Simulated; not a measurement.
## Charge state 0 of Sn_i (4-fold void) in SnO2 (P4_2/mnm)

One charge state (0) of a self-interstitial in SnO2 (P4_2/mnm), run in a cell of 72 host atoms with 1 Sn put in.

Method: plane-wave PAW DFT, PBEsol; relaxation and single points of a defect supercell.

### 1. Set-up

The cell holds 73 atoms: 25 Sn and 48 O. Its edges and angles: a = 9.537 Å, b = 9.538 Å, c = 9.634 Å, α = 90.0°, β = 90.0°, γ = 90.0°. It derives from SnO2 (space group P4_2/mnm). Nearest the centre at fractional (0.250, 0.000, 0.727): Sn73 at 0.00 Å, O15 at 1.82 Å, O36 at 1.82 Å, O35 at 2.01 Å, O16 at 2.01 Å, Sn14 at 2.45 Å, Sn50 at 2.45 Å, Sn31 at 2.60 Å.

Coordinates:

```xyz
73
Lattice="9.5366 0.0000 0.0000 0.0000 9.5379 0.0000 0.0000 0.0000 9.6341" Properties=species:S:1:pos:R:3 pbc="T T T"
Sn    2.3841    2.3845    1.6057
Sn    0.0000    0.0000    0.0000
O     1.4603    1.4609    0.0000
O     3.8444    0.9235    1.6057
O     0.9239    3.8454    1.6057
O     3.3080    3.3080    0.0000
Sn    2.3841    2.3845    4.8171
Sn    0.0000    0.0000    3.2114
O     1.4603    1.4609    3.2114
O     3.8444    0.9235    4.8171
O     0.9239    3.8454    4.8171
O     3.3080    3.3080    3.2114
Sn    2.3841    2.3845    8.0284
Sn    0.0000    0.0000    6.4228
O     1.4603    1.4609    6.4228
O     3.8444    0.9235    8.0284
O     0.9239    3.8454    8.0284
O     3.3080    3.3080    6.4228
Sn    2.3841    7.1534    1.6057
Sn    0.0000    4.7689    0.0000
O     1.4603    6.2299    0.0000
O     3.8444    5.6925    1.6057
O     0.9239    8.6143    1.6057
O     3.3080    8.0770    0.0000
Sn    2.3841    7.1534    4.8171
Sn    0.0000    4.7689    3.2114
O     1.4603    6.2299    3.2114
O     3.8444    5.6925    4.8171
O     0.9239    8.6143    4.8171
O     3.3080    8.0770    3.2114
Sn    2.3841    7.1534    8.0284
Sn    0.0000    4.7689    6.4228
O     1.4603    6.2299    6.4228
O     3.8444    5.6925    8.0284
O     0.9239    8.6143    8.0284
O     3.3080    8.0770    6.4228
Sn    7.1524    2.3845    1.6057
Sn    4.7683    0.0000    0.0000
O     6.2286    1.4609    0.0000
O     8.6127    0.9235    1.6057
O     5.6921    3.8454    1.6057
O     8.0763    3.3080    0.0000
Sn    7.1524    2.3845    4.8171
Sn    4.7683    0.0000    3.2114
O     6.2286    1.4609    3.2114
O     8.6127    0.9235    4.8171
O     5.6921    3.8454    4.8171
O     8.0763    3.3080    3.2114
Sn    7.1524    2.3845    8.0284
Sn    4.7683    0.0000    6.4228
O     6.2286    1.4609    6.4228
O     8.6127    0.9235    8.0284
O     5.6921    3.8454    8.0284
O     8.0763    3.3080    6.4228
Sn    7.1524    7.1534    1.6057
Sn    4.7683    4.7689    0.0000
O     6.2286    6.2299    0.0000
O     8.6127    5.6925    1.6057
O     5.6921    8.6143    1.6057
O     8.0763    8.0770    0.0000
Sn    7.1524    7.1534    4.8171
Sn    4.7683    4.7689    3.2114
O     6.2286    6.2299    3.2114
O     8.6127    5.6925    4.8171
O     5.6921    8.6143    4.8171
O     8.0763    8.0770    3.2114
Sn    7.1524    7.1534    8.0284
Sn    4.7683    4.7689    6.4228
O     6.2286    6.2299    6.4228
O     8.6127    5.6925    8.0284
O     5.6921    8.6143    8.0284
O     8.0763    8.0770    6.4228
Sn    2.3841    0.0000    7.0045
```

Known beforehand: the electronic dielectric constant, (4.60, 4.60, 4.91), and the static one, (13.48, 13.48, 10.41), from a response run on this crystal (DFPT, PBEsol) at that run's own cell.

The cell's shortest repeat is 9.5 Å.

### 2. Relaxation, PBEsol

Random displacements of about 0.05 Å break the site symmetry at the start, so that the relaxation can reach a distorted minimum if there is one. Forces are taken at one point at (¼, ¼, ¼).

The input, q0.relax/input.yaml:

```yaml
crystal:
  lattice:
    - [4.76829321, 0.0, 0.0]
    - [0.0, 4.76893569, 0.0]
    - [0.0, 0.0, 3.21137958]
  atoms:
    - { symbol: Sn, position: [0.5, 0.5, 0.5] }
    - { symbol: Sn, position: [0.0, 0.0, 0.0] }
    - { symbol: O, position: [0.3062512, 0.30634092, 0.0] }
    - { symbol: O, position: [0.8062512, 0.19365908, 0.5] }
    - { symbol: O, position: [0.1937488, 0.80634092, 0.5] }
    - { symbol: O, position: [0.6937488, 0.69365908, 0.0] }
  supercell: [2, 2, 3]
  defects: [{ interstitial: { symbol: Sn, position: [0.25, 0.0, 0.727055] } }]
basis:
  ecutwfc: 420
  xc_grid: 2
hamiltonian:
  xc: pbesol
  pseudopotentials: { kind: paw, paw: { folder: soft_1 }, xc_functional: pbe }
kpoints:
  mp_grid: { grid: [1, 1, 1], shift: [0.25, 0.25, 0.25] }
scf:
  occupations: { method: fixed }
  max_iter: 60
output:
  forces: true
  charged_corrections: { epsilon: [4.6, 4.6, 4.91], static_epsilon: [13.48, 13.48, 10.41] }
relax:
  f_tol: 0.02
  max_steps: 80
  random_displacement: { amplitude: 0.05, seed: 3761 }
checkpoint:
  write: "../q0.relax.run"
  compress: false
  write_wavefunctions: true
  write_every: 100000
```

Command:

```
dft run input.yaml --threads 4 --pin off --max-ram 15073MiB --backend cpu --events-out ev --progress --plain --runs-dir out
```

Numbers of over 12 decimals in the logs are rounded to 6 here.

The program printed:

```text
[... repeated set-up lines and file paths are left out, and long positions are rounded to six places ...]
Engine: dft, aarch64-unknown-linux-gnu
Pseudopotentials: kind: paw
Pseudopotential: Sn, paw, valence charge 14, recommended cutoff 420 eV (normal), soft_1/Sn.paw
Pseudopotential: O, paw, valence charge 6, recommended cutoff 420 eV (normal), soft_1/O.paw
Functional definition: PBEsol
  exchange = pbesol_x
  correlation = pbesol_c
Crystal: 73 atoms, lattice volume = 876.309 Å³
Basis set: ecut = 420 eV, 17113 PW (Γ), exchange–correlation on 128×128×144 points (8 copies of the dense FFT grid, shifted against one another)
Bands: 392, of which v1, the nominal top of the filled ones, is band 319 counted from 1 (318 counted from 0)
Symmetry: 1 space group operations
k-points: 1
Non-local potential: Sn, projectors of the file, l = 0: 2, l = 1: 2, l = 2: 2, l = 3: 1
Non-local potential: O, projectors of the file, l = 0: 2, l = 1: 2, l = 2: 1
PAW form: soft (Blöchl's): semilocal exchange-correlation on the pseudo side does not see the compensation charge
PAW frozen core: Sn, regenerated for the run's functional, and the local potential with it (the file was generated under x = pbe(κ = 0.804, μ = 0.219515), c = pbe(β = 0.066725))
PAW frozen core: O, regenerated for the run's functional, and the local potential with it (the file was generated under x = pbe(κ = 0.804, μ = 0.219515), c = pbe(β = 0.066725))
PAW one-centre angular grid: Sn, 590 points (default); XC on 64 Gauss nodes
PAW one-centre angular grid: O, 110 points (default); XC on 64 Gauss nodes
Initial density: superposition of atomic densities (chi_scale 0.1, normalization cell, long waves kept (reshape's long-wave potential 0.43 eV rms))
Initial wavefunctions: pseudopotential atomic-orbital guess
Functional: x = pbesol(κ = 0.804, μ = 0.123457), c = pbesol(β = 0.046)
SCF iter   1: F=—  HF=-175661.211256 eV  |F-HF|=—  |Δ(HF+E_count)|=         —  Δρ=6.92e-2  dr2=3.40e1  ethr=3.10e-3  ⟨swp⟩=5.0  Hψ=1286  notcnv=0  defer=71
preconditioner: auto → Resta (q_TF=auto, 2.588 Å⁻¹)  ε∞=3.5  [insulator: Δε(μ)=0.294 eV  Ē_g=19.952 eV  n_scr=250 (ndim 8)  ℏωp=31.7 eV  f_vac=0.000  ε∞_Penn≈3.5]
SCF iter   2: F=—  HF=-175654.377637 eV  |F-HF|=—  |Δ(HF+E_count)|=    6.83e0  Δρ=3.39e-2  dr2=5.84e0  ethr=3.10e-3  ⟨swp⟩=2.0  Hψ=751  notcnv=0  defer=70
SCF iter   3: F=—  HF=-175653.475372 eV  |F-HF|=—  |Δ(HF+E_count)|=   9.02e-1  Δρ=1.12e-2  dr2=9.76e-1  ethr=9.15e-4  ⟨swp⟩=2.0  Hψ=474  notcnv=0  defer=70
SCF iter   4: F=—  HF=-175653.379588 eV  |F-HF|=—  |Δ(HF+E_count)|=   9.58e-2  Δρ=3.63e-3  dr2=1.08e-1  ethr=1.53e-4  ⟨swp⟩=3.0  Hψ=648  notcnv=0  defer=71
SCF iter   5: F=—  HF=-175653.385316 eV  |F-HF|=—  |Δ(HF+E_count)|=   5.73e-3  Δρ=1.82e-3  dr2=2.61e-2  ethr=1.70e-5  ⟨swp⟩=3.0  Hψ=749  notcnv=0  defer=71
SCF iter   6: F=—  HF=-175653.386807 eV  |F-HF|=—  |Δ(HF+E_count)|=   1.49e-3  Δρ=5.97e-4  dr2=2.72e-3  ethr=4.09e-6  ⟨swp⟩=2.0  Hψ=646  notcnv=0  defer=71
SCF iter   7: F=—  HF=-175653.389299 eV  |F-HF|=—  |Δ(HF+E_count)|=   2.49e-3  Δρ=4.84e-4  dr2=2.21e-3  ethr=4.26e-7  ⟨swp⟩=2.0  Hψ=646  notcnv=0  defer=71
SCF iter   8: F=—  HF=-175653.389126 eV  |F-HF|=—  |Δ(HF+E_count)|=   1.73e-4  Δρ=7.42e-5  dr2=4.56e-5  ethr=3.46e-7  ⟨swp⟩=2.0  Hψ=519  notcnv=0  defer=71
SCF iter   9: F=—  HF=-175653.389159 eV  |F-HF|=—  |Δ(HF+E_count)|=   3.32e-5  Δρ=4.30e-5  dr2=1.41e-5  ethr=1.57e-9  ⟨swp⟩=5.0  Hψ=1352  notcnv=0
SCF iter  10: F=-175653.389161 eV  HF=-175653.389161 eV  |F-HF|=2.27e-7  |Δ(HF+E_count)|=   1.93e-6  Δρ=1.77e-5  dr2=2.50e-6  ethr=1.57e-9  ⟨swp⟩=4.0  Hψ=1180  notcnv=0
SCF 1 converged in 10 iterations: F = -175653.389161 eV  dr2 = 2.50e-6
  greatest PAW one-centre occupation: 0.997 electrons in one spin orbital (limit 2), on the Sn atom at site 49 (counted from 0), in its partial waves of l = 2
relax step   1: F+E_penalty+E_count = -175653.38916107 eV  Δ(F+E_penalty+E_count) = +0.000e0 eV  max|allowed force component| = 1.024e1 eV/Å  Δτ_max = 0.0000 Å  (10 SCF iters, dr2 threshold 1.00e-5 eV, accepted)
[... the SCF cycles and remarks between the steps are left out from here to the last step ...]
relax step   2: F+E_penalty+E_count = -175660.06232101 eV  Δ(F+E_penalty+E_count) = -6.673e0 eV  max|allowed force component| = 3.183e0 eV/Å  Δτ_max = 0.1948 Å  (7 SCF iters, dr2 threshold 1.00e-4 eV, accepted)
relax step   3: F+E_penalty+E_count = -175662.10189825 eV  Δ(F+E_penalty+E_count) = -2.040e0 eV  max|allowed force component| = 8.521e-1 eV/Å  Δτ_max = 0.2000 Å  (7 SCF iters, dr2 threshold 1.00e-4 eV, accepted)
relax step   4: F+E_penalty+E_count = -175662.48040613 eV  Δ(F+E_penalty+E_count) = -3.785e-1 eV  max|allowed force component| = 5.133e-1 eV/Å  Δτ_max = 0.2000 Å  (7 SCF iters, dr2 threshold 5.20e-5 eV, accepted)
relax step   5: F+E_penalty+E_count = -175662.55226427 eV  Δ(F+E_penalty+E_count) = -7.186e-2 eV  max|allowed force component| = 9.944e-1 eV/Å  Δτ_max = 0.1991 Å  (7 SCF iters, dr2 threshold 1.89e-5 eV, accepted)
relax step   6: F+E_penalty+E_count = -175662.65572489 eV  Δ(F+E_penalty+E_count) = -1.035e-1 eV  max|allowed force component| = 3.510e-1 eV/Å  Δτ_max = 0.0887 Å  (6 SCF iters, dr2 threshold 1.00e-4 eV, accepted)
relax step   7: F+E_penalty+E_count = -175662.67829241 eV  Δ(F+E_penalty+E_count) = -2.257e-2 eV  max|allowed force component| = 5.183e-1 eV/Å  Δτ_max = 0.2000 Å  (7 SCF iters, dr2 threshold 1.54e-5 eV, accepted)
relax step   8: F+E_penalty+E_count = -175662.79599398 eV  Δ(F+E_penalty+E_count) = -1.177e-1 eV  max|allowed force component| = 2.001e-1 eV/Å  Δτ_max = 0.0923 Å  (6 SCF iters, dr2 threshold 3.35e-5 eV, accepted)
relax step   9: F+E_penalty+E_count = -175662.67266817 eV  Δ(F+E_penalty+E_count) = +1.233e-1 eV  max|allowed force component| = 7.398e-1 eV/Å  Δτ_max = 0.1756 Å  (8 SCF iters, dr2 threshold 5.97e-6 eV, rejected (line search))
relax step  10: F+E_penalty+E_count = -175662.83301979 eV  Δ(F+E_penalty+E_count) = -3.703e-2 eV  max|allowed force component| = 1.676e-1 eV/Å  Δτ_max = 0.0878 Å  (10 SCF iters, accepted)
relax step  11: F+E_penalty+E_count = -175662.83522091 eV  Δ(F+E_penalty+E_count) = -2.201e-3 eV  max|allowed force component| = 3.181e-1 eV/Å  Δτ_max = 0.1000 Å  (7 SCF iters, dr2 threshold 4.19e-6 eV, accepted)
relax step  12: F+E_penalty+E_count = -175662.84751299 eV  Δ(F+E_penalty+E_count) = -1.229e-2 eV  max|allowed force component| = 1.001e-1 eV/Å  Δτ_max = 0.0276 Å  (4 SCF iters, dr2 threshold 7.10e-5 eV, accepted)
[...]
relax step  18: F+E_penalty+E_count = -175663.07661246 eV  Δ(F+E_penalty+E_count) = -9.648e-2 eV  max|allowed force component| = 4.452e-1 eV/Å  Δτ_max = 0.1948 Å  (6 SCF iters, dr2 threshold 4.15e-5 eV, accepted)
relax step  19: F+E_penalty+E_count = -175663.20117332 eV  Δ(F+E_penalty+E_count) = -1.246e-1 eV  max|allowed force component| = 4.454e-1 eV/Å  Δτ_max = 0.1954 Å  (6 SCF iters, dr2 threshold 1.00e-4 eV, accepted)
relax step  20: F+E_penalty+E_count = -175663.22226940 eV  Δ(F+E_penalty+E_count) = -2.110e-2 eV  max|allowed force component| = 1.031e0 eV/Å  Δτ_max = 0.2000 Å  (6 SCF iters, dr2 threshold 1.00e-4 eV, accepted)
relax step  21: F+E_penalty+E_count = -175663.34032653 eV  Δ(F+E_penalty+E_count) = -1.181e-1 eV  max|allowed force component| = 5.322e-1 eV/Å  Δτ_max = 0.0871 Å  (6 SCF iters, dr2 threshold 1.00e-4 eV, accepted)
relax step  22: F+E_penalty+E_count = -175663.33080334 eV  Δ(F+E_penalty+E_count) = +9.523e-3 eV  max|allowed force component| = 1.245e0 eV/Å  Δτ_max = 0.2000 Å  (6 SCF iters, dr2 threshold 7.54e-5 eV, rejected (line search))
relax step  23: F+E_penalty+E_count = -175663.40503846 eV  Δ(F+E_penalty+E_count) = -6.471e-2 eV  max|allowed force component| = 1.221e-1 eV/Å  Δτ_max = 0.0970 Å  (9 SCF iters, accepted)
relax step  24: F+E_penalty+E_count = -175663.43658633 eV  Δ(F+E_penalty+E_count) = -3.155e-2 eV  max|allowed force component| = 2.295e-1 eV/Å  Δτ_max = 0.1000 Å  (8 SCF iters, dr2 threshold 9.31e-7 eV, accepted)
relax step  25: F+E_penalty+E_count = -175663.47616418 eV  Δ(F+E_penalty+E_count) = -3.958e-2 eV  max|allowed force component| = 3.369e-1 eV/Å  Δτ_max = 0.1480 Å  (7 SCF iters, dr2 threshold 3.29e-6 eV, accepted)
relax step  26: F+E_penalty+E_count = -175663.50065021 eV  Δ(F+E_penalty+E_count) = -2.449e-2 eV  max|allowed force component| = 5.700e-1 eV/Å  Δτ_max = 0.1382 Å  (6 SCF iters, dr2 threshold 1.00e-4 eV, accepted)
relax step  27: F+E_penalty+E_count = -175663.53408373 eV  Δ(F+E_penalty+E_count) = -3.343e-2 eV  max|allowed force component| = 2.033e-1 eV/Å  Δτ_max = 0.1536 Å  (6 SCF iters, dr2 threshold 1.00e-4 eV, accepted)
relax step  28: F+E_penalty+E_count = -175663.54189276 eV  Δ(F+E_penalty+E_count) = -7.809e-3 eV  max|allowed force component| = 1.795e-1 eV/Å  Δτ_max = 0.0331 Å  (6 SCF iters, dr2 threshold 5.26e-6 eV, accepted)
relax step  29: F+E_penalty+E_count = -175663.55035270 eV  Δ(F+E_penalty+E_count) = -8.460e-3 eV  max|allowed force component| = 8.998e-2 eV/Å  Δτ_max = 0.0239 Å  (6 SCF iters, dr2 threshold 4.10e-6 eV, accepted)
relax step  30: F+E_penalty+E_count = -175663.55036347 eV  Δ(F+E_penalty+E_count) = -1.077e-5 eV  max|allowed force component| = 4.128e-2 eV/Å  Δτ_max = 0.0252 Å  (6 SCF iters, dr2 threshold 2.03e-6 eV, accepted)
relax step  31: F+E_penalty+E_count = -175663.55111332 eV  Δ(F+E_penalty+E_count) = -7.498e-4 eV  max|allowed force component| = 2.755e-2 eV/Å  Δτ_max = 0.0294 Å  (7 SCF iters, accepted)
relax step  32: F+E_penalty+E_count = -175663.55101661 eV  Δ(F+E_penalty+E_count) = +9.672e-5 eV  max|allowed force component| = 3.476e-2 eV/Å  Δτ_max = 0.0103 Å  (7 SCF iters, rejected (line search))
SCF iter   1: F=—  HF=-175663.550607 eV  |F-HF|=—  |Δ(HF+E_count)|=         —  Δρ=5.08e-4  dr2=8.03e-4  ethr=1.32e-6  ⟨swp⟩=5.0  Hψ=883  notcnv=0  defer=71
SCF iter   2: F=—  HF=-175663.550465 eV  |F-HF|=—  |Δ(HF+E_count)|=   1.42e-4  Δρ=2.55e-4  dr2=2.12e-4  ethr=1.26e-7  ⟨swp⟩=3.0  Hψ=749  notcnv=0  defer=71
SCF iter   3: F=—  HF=-175663.550447 eV  |F-HF|=—  |Δ(HF+E_count)|=   1.80e-5  Δρ=7.76e-5  dr2=4.04e-5  ethr=3.32e-8  ⟨swp⟩=2.0  Hψ=642  notcnv=0  defer=69
SCF iter   4: F=—  HF=-175663.551613 eV  |F-HF|=—  |Δ(HF+E_count)|=   1.17e-3  Δρ=2.59e-5  dr2=5.14e-6  ethr=6.34e-9  ⟨swp⟩=2.0  Hψ=516  notcnv=0  defer=69
SCF iter   5: F=—  HF=-175663.551612 eV  |F-HF|=—  |Δ(HF+E_count)|=   4.78e-7  Δρ=7.21e-6  dr2=4.62e-7  ethr=8.05e-10  ⟨swp⟩=2.0  Hψ=468  notcnv=0  defer=69
SCF iter   6: F=—  HF=-175663.551612 eV  |F-HF|=—  |Δ(HF+E_count)|=   3.20e-8  Δρ=4.13e-6  dr2=1.25e-7  ethr=1.57e-11  ⟨swp⟩=5.0  Hψ=1311  notcnv=0
SCF iter   7: F=-175663.551612 eV  HF=-175663.551612 eV  |F-HF|=2.76e-9  |Δ(HF+E_count)|=   6.08e-9  Δρ=9.67e-7  dr2=6.71e-9  ethr=1.57e-11  ⟨swp⟩=4.0  Hψ=1055  notcnv=0
SCF 33 converged in 7 iterations: F = -175663.551612 eV  dr2 = 6.71e-9
relax step  33: F+E_penalty+E_count = -175663.55161231 eV  Δ(F+E_penalty+E_count) = -4.990e-4 eV  max|allowed force component| = 5.561e-3 eV/Å  Δτ_max = 0.0050 Å  (7 SCF iters, accepted)
NSCF: frozen V_eff on 1 k-points
the band table was solved once a step of the walk had ended and its energy, with any forces and stress, was formed, with the checks that follow a solve (1716 applications of the Hamiltonian). They found nothing against the state; [...]
SCF converged after 7 iterations
Free energy (F): -175663.551612 eV
Harris-Foulkes:  -175663.551612 eV  (|F-HF|=2.76e-9)
Internal energy: -175663.551612 eV  (E = F + TS)
E sigma→0 (E₀):  -175663.551612 eV
Fermi energy:    11.955157 eV
--- Per-component energies (eV) ---
  E_band       = -1389.325190
  E_kinetic    = 12406.277153
  E_local      = -38833.541646  (includes V_loc(G=0)·N_el)
  E_nonlocal   = 6228.546155
  E_hartree    = 17748.839166
  E_xc         = -6509.538159
  E_vxc        = -6372.689633  (∫ρ·V_xc dr)
  E_paw        = -115046.158316  (= ΣΔE_a)
  E_vpaw       = -10315.642730  (= ΣTr[D̂ρ^β])
  E_aug_tail   = 0.046378  (compensation charges beyond the density's cutoff)
  E_ewald      = -51666.837152
  E_core_change = 8.814808  (= ΣΔE_core)
  E_smearing   = -0.000000  (= −TS)
  E_closure    = 0.000000  (closes the sum)
  Σ components = -175663.551612   (vs F -175663.551612, Δ=0.00e0)
--- Forces (eV/Å), atoms counted from 1 ---
  atom   1  Sn    -0.00309683    -0.00250780    -0.00347640
  atom   2  Sn     0.00368039    -0.00252999    -0.00079722
  [... 10 atoms left out ...]
  atom  13  Sn    -0.00179512    -0.00181532     0.00209627
  atom  14  Sn     0.00029821    -0.00064217    -0.00049007
  atom  15  O      0.00018569    -0.00182019     0.00136184
  atom  16  O      0.00201289     0.00038816     0.00203543
  [... 12 atoms left out ...]
  atom  29  O      0.00075655    -0.00118729     0.00112585
  [... 1 atom left out ...]
  atom  31  Sn     0.00289007    -0.00470342     0.00082224
  [... 3 atoms left out ...]
  atom  35  O     -0.00124804     0.00075651    -0.00169158
  atom  36  O     -0.00222179    -0.00005398    -0.00177486
  [... 13 atoms left out ...]
  atom  50  Sn    -0.00128254     0.00131008     0.00027184
  [... 22 atoms left out ...]
  atom  73  Sn    -0.00060887     0.00288227    -0.00086134
  max |Σ_I F_I| component: 1.77e-5 eV/Å
--- Band table (eV) ---
  k-point 0: bands = ["-11.4806", "-11.4273", "-11.4003", "-11.3688", [... 384 left out ...] "20.2585", "20.3539", "20.4180", "20.4230"]
--- Relaxed structure (33 steps of the walk, 30 accepted, 0 SCFs on fresh bases) ---
  F+E_penalty+E_count = -175663.55161231 eV   max|allowed force component| = 5.561e-3 eV/Å
  atoms:
    - { symbol: Sn, position: [0.250764, 0.246969, 0.168302] }
    - { symbol: Sn, position: [-0.017398, -0.006002, 0.008312] }
    [... 10 atoms left out ...]
    - { symbol: Sn, position: [0.279029, 0.379232, 0.831105] }
    - { symbol: Sn, position: [-0.017689, -0.005579, 0.654160] }
    - { symbol: O, position: [0.141401, 0.134720, 0.638435] }
    - { symbol: O, position: [0.426793, 0.082698, 0.831427] }
    [... 12 atoms left out ...]
    - { symbol: O, position: [0.088962, 0.889346, 0.498373] }
    [... 1 atom left out ...]
    - { symbol: Sn, position: [0.250456, 0.746989, 0.831199] }
    [... 3 atoms left out ...]
    - { symbol: O, position: [0.111761, 0.922570, 0.831349] }
    - { symbol: O, position: [0.348419, 0.845749, 0.667533] }
    [... 13 atoms left out ...]
    - { symbol: Sn, position: [0.512843, -0.010471, 0.660167] }
    [... 22 atoms left out ...]
    - { symbol: Sn, position: [0.222062, 0.114585, 0.831325] }
```

Run time: 8.4 min. Hardware: 4 threads of Arm Neoverse V2, shared host; peak memory 2.1 GiB.

Step by step (22 of 33):

```
step  energy less that of the first step (eV)  largest force component (eV/Å)
   1                                   0.0000                         10.2368
   3                                  -8.7127                          0.8521
   4                                  -9.0912                          0.5133
   6                                  -9.2666                          0.3510
   7                                  -9.2891                          0.5183
   9                                  -9.2835                          0.7398
  10                                  -9.4439                          0.1676
  12                                  -9.4584                          0.1001
  13                                  -9.4615                          0.0770
  15                                  -9.4920                          0.2740
  16                                  -9.5121                          0.2256
  18                                  -9.6875                          0.4452
  19                                  -9.8120                          0.4454
  21                                  -9.9512                          0.5322
  22                                  -9.9416                          1.2448
  24                                 -10.0474                          0.2295
  25                                 -10.0870                          0.3369
  27                                 -10.1449                          0.2033
  28                                 -10.1527                          0.1795
  30                                 -10.1612                          0.0413
  31                                 -10.1620                          0.0276
  33                                 -10.1625                          0.0056
```

Relaxation steps 9, 22, 32 were tried and not accepted.

The atoms that moved most (Å, from the sites as typed, ahead of the random displacement, the mean shift of all atoms taken out):

```
atom      dx      dy      dz  length
Sn73  -0.271   1.089   1.011   1.511
Sn13   0.272   1.229  -0.015   1.259
 O15  -0.117  -0.180  -0.266   0.341
  O3  -0.110  -0.194   0.243   0.330
 O18   0.110   0.129  -0.271   0.319
  O6   0.117   0.114   0.238   0.289
 O34  -0.138  -0.247  -0.015   0.283
 O16   0.221  -0.138  -0.012   0.261
```

The largest force component ends at 0.0056 eV/Å, within the tolerance of 0.02 eV/Å. The energy fell by 10.16 eV, counted from the randomly displaced start.

Neighbours of Sn73 at the end:

```
atom  distance (Å)
 O16         1.976
  O3         2.019
 O15         2.020
 O35         2.112
Sn13         2.582
 O52         2.999
 Sn2         3.073
Sn14         3.075
```

(Part 1 of 2 ends here.)

[Logs are printed without paths, hosts, clocks, repeated set-up lines and the standing remarks that a program may print on its own settings, such as how far it seeks lower states.]

[Hosts, paths, dates, database ids (printed as entryN), source tags and the programs' standing remarks are cut or masked in the printed files.]

[A defect's name tells the site on which it was built; relaxed atoms can leave that site.]

[For some hosts the program warned that the k-mesh of the response run may be too coarse for force constants and the static dielectric constant; such warnings are not shown here.]
